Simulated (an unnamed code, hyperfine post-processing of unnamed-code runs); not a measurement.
# LiCoBO3: isotropic lines and sites in a paramagnetic 7Li spectrum

Calculated values: DFT, PBEsol+U, plane-wave PAW, default files (PAW set soft_2), collinear spin, scalar-relativistic (unnamed code), contact and point-dipole shifts scaled to 298 K with Θ = 0 K (a pure Curie law); spin-only moments, above the ordering temperature.

```xyz
18
Lattice="8.2334 0.0000 0.0000 0.0000 3.1161 0.0000 -4.1164 0.0000 7.1328" Properties=species:S:1:pos:R:3 pbc="T T T"
Co    2.4816    0.0000    7.0529
Co   -1.3096    0.0000    5.0236
Co    2.9459    0.0000    2.1897
O     0.1410    0.0000    3.7575
O     6.9680    0.0000    1.8097
O     1.1245    0.0000    1.5655
O     4.1890    0.0000    6.1359
O     2.8854    0.0000    4.1270
O     5.2766    0.0000    4.0025
O     1.2590    1.5581    6.5398
O    -1.1423    1.5581    6.3392
O     4.0010    1.5581    1.3864
B     0.0001    0.0000    2.3776
B     0.0004    1.5581    7.1328
B     4.1169    0.0000    4.7552
Li    5.7312    1.5581    2.6092
Li    1.4519    1.5581    4.4299
Li    1.0511    1.5581    0.0937
```

7Li MAS at 9.4 T (155.6 MHz), 60 kHz, 298 K; contact and dipolar shift alone, no orbital or quadrupolar part; lines under 1.5 % of the strongest are left out. Lines of the NMR spectrum (strongest = 100):

| position (ppm) | intensity |
| --- | --- |
| -840.2 | 3.1 |
| -454.5 | 39 |
| -68.7 | 100 |
| 317.0 | 21 |
| 702.7 | 10 |

Q: Find the isotropic shifts among the lines and assign them to the Li sites.

Sidebands are spaced by 386 ppm (the spinning rate over the resonance of 155.6 MHz). An isotropic line need not be the tallest: it is the area-weighted centre of its own family of sidebands, and the one that stays put when the rate is changed. Isotropic shifts: -69 ppm for atom 16 and the 2 atoms equivalent to it (6 Co through links of 99 to 105° (6)), reduced anisotropy 748 ppm.

The run (unnamed code, SCF and fields at the nuclei, PBEsol+U, spin-polarised, LiCoBO3, 18 atoms, k-mesh 4×8×4, cutoff 420 eV) took 98 s on 4 threads of Arm Neoverse V1, shared host.

[Logs are printed without paths, hosts, clocks, repeated set-up lines and the standing remarks that a program may print on its own settings, such as how far it seeks lower states.]

[Hosts, paths, dates, database ids (printed as entryN), source tags and the programs' standing remarks are cut or masked in the printed files.]
